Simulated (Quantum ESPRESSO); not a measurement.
# Energy-loss spectra of ZnSe (Stilleite) at finite momentum, part 2 of 2

What would EELS show for ZnSe (Stilleite) at finite q?

Quantum ESPRESSO 7.5; DFT, PBE, plane waves with norm-conserving potentials (PseudoDojo), scalar-relativistic, Liouville-Lanczos linear response at finite momentum transfer.

So far. Step 2 (Ground state): There is a gap, 1.29 eV on this mesh (points off the mesh can give less).

## 4. Loss function, TDDFT (continued)

|q| = 0.30 Å⁻¹. The momentum lies along (1.00, 0.00, 0.00); sum at mesh points, not converged in k. Table of loss function −Im 1/ε(q,E), q = 0.30 Å⁻¹ by energy loss; read off at these points:

energy loss (eV), loss function −Im 1/ε(q,E), q = 0.30 Å⁻¹ and a bar:
```
      0.0       0.00 
      2.0       0.00 
      4.0       0.01 
      6.0       0.02 
      8.0       0.18 ###
     10.0       0.40 #######
     12.0       0.66 ###########
     14.0       1.08 ##################
     16.0       1.67 ###########################
     17.2       1.84 ##############################
     18.0       1.76 #############################
     20.0       1.19 ###################
     22.0       0.73 ############
     24.0       0.47 ########
     26.0       0.33 #####
     28.0       0.25 ####
     30.0       0.20 ###
     32.0       0.16 ###
     34.0       0.15 ##
     36.0       0.14 ##
     38.0       0.13 ##
     40.0       0.13 ##
```

The loss function −Im 1/ε(q,E), q = 0.30 Å⁻¹ has its highest peak at 17.2 eV.

## 5. Loss function, RPA

The input, eels.in:

```
&lr_input
  prefix = 'x'
  outdir = './tmp'
  restart = .false.
/
&lr_control
  calculator = 'lanczos'
  itermax = 300
  q1 = 0.19135
  q2 = 0.0
  q3 = 0.0
  approximation = 'RPA_with_CLFE'
  pseudo_hermitian = .true.
/
```

The input, spectrum.in:

```
&lr_input
  prefix = 'x'
  outdir = './tmp'
  eels = .true.
  itermax0 = 300
  itermax = 20000
  extrapolation = 'osc'
  epsil = 0.02205
  units = 1
  start = 0.0
  end = 40
  increment = 0.08
/
```

Started as:

```sh
$ mpirun -n 4 turbo_eels.x -nk 4 -in eels.in
$ turbo_spectrum.x -in spectrum.in
```

Output:

```text
[banner, memory and clock lines left out]

     IMPORTANT: XC functional enforced from input :
     Exchange-correlation= PBE
                           (   1   4   3   4   0   0   0)
     Any further DFT definition will be discarded

     G-vector sticks info

     I. Timrov, N. Vast, R. Gebauer, and S. Baroni,
     Electron energy loss and inelastic x-ray scattering cross sections
     from time-dependent density-functional perturbation theory
     Phys. Rev. B 88, 064301 (2013); ibid. 91, 139901 (2015).

     I. Timrov, N. Vast, R. Gebauer, and S. Baroni,
[...]
Lanczos iteration:    299
     alpha(00000299)=  0.000000
     beta (00000299)= 49.087517
     gamma(00000299)= 49.087517
     z1=       1  0.000000000000000E+00  0.000000000000000E+00

     Lanczos iteration:    300
     alpha(00000300)=  0.000000
     beta (00000300)= 49.545813
     gamma(00000300)= 49.545813
     z1=       1 -0.599247841391467E-02 -0.197222377462336E-13
     End of Lanczos iterations

     Finished linear response calculation...

                                        0.00s GPU  (     150 calls)
                                        0.00s GPU  (    4200 calls)

     US routines

     EELS routines
                                        0.00s GPU  (     150 calls)
```

Run time: 8.2 min. Hardware: 4 MPI ranks of Arm Neoverse V2, shared host; peak memory 0.44 GiB.

Read-outs, printed or worked out from the files:

- f-sum rule violated by: 78.83 %
- centre of weight of the strongest loss peak in the window: 17.19 eV

|q| = 0.30 Å⁻¹. The momentum lies along (1.00, 0.00, 0.00); sum at mesh points, not converged in k. The loss function −Im 1/ε(q,E), q = 0.30 Å⁻¹ by energy loss; read off at these points:

energy loss (eV), loss function −Im 1/ε(q,E), q = 0.30 Å⁻¹ and a bar:
```
      0.0       0.00 
      1.0       0.00 
      2.0       0.00 
      3.0       0.01 
      4.0       0.01 
      5.0       0.01 
      6.0       0.02 
      7.0       0.04 #
      8.0       0.18 ###
      9.0       0.31 #####
     10.0       0.41 #######
     11.0       0.52 #########
     12.0       0.65 ###########
     13.0       0.82 ##############
     14.0       1.05 ##################
     15.0       1.32 #######################
     16.0       1.59 ###########################
     17.0       1.73 ##############################
     17.2       1.74 ##############################
     18.0       1.66 #############################
     19.0       1.43 #########################
     20.0       1.15 ####################
     21.0       0.91 ################
     22.0       0.72 ############
     23.0       0.58 ##########
     24.0       0.48 ########
     25.0       0.41 #######
     26.0       0.35 ######
     27.0       0.31 #####
     28.0       0.27 #####
     29.0       0.24 ####
     30.0       0.22 ####
     31.0       0.20 ###
     32.0       0.18 ###
     33.0       0.17 ###
     34.0       0.16 ###
     35.0       0.15 ###
     36.0       0.14 ##
     37.0       0.14 ##
     38.0       0.14 ##
     39.0       0.13 ##
     40.0       0.13 ##
```

The centre of weight of the strongest loss peak stays at 17.2 eV, at about the same cost.

## 6. Results

```yaml
centre_of_weight_of_the_strongest_loss_peak_in_the_window: 17.2 eV
centre_of_weight_of_the_strongest_loss_peak_in_the_window: 17.2 eV
```

What this shows: The centre of weight of the loss peak changes by under 1 % in “loss function, RPA”. At q = 0.30 Å⁻¹ the loss function has distinct maxima near 17.2 eV. Heights and fine structure depend on the k-mesh and the broadening typed, and on the length of the Lanczos chain. The window ends at 40 eV, and stronger loss can lie above it. Excitons are missing, and the PBE gap shifts the onset of loss.

[Machine, clock, banner and «Message from routine» lines are left out of the logs.]

[Logs are printed without paths, hosts, clocks, repeated set-up lines and the standing remarks that a program may print on its own settings, such as how far it seeks lower states.]

[Hosts, paths, dates, database ids (printed as entryN), source tags and the programs' standing remarks are cut or masked in the printed files.]
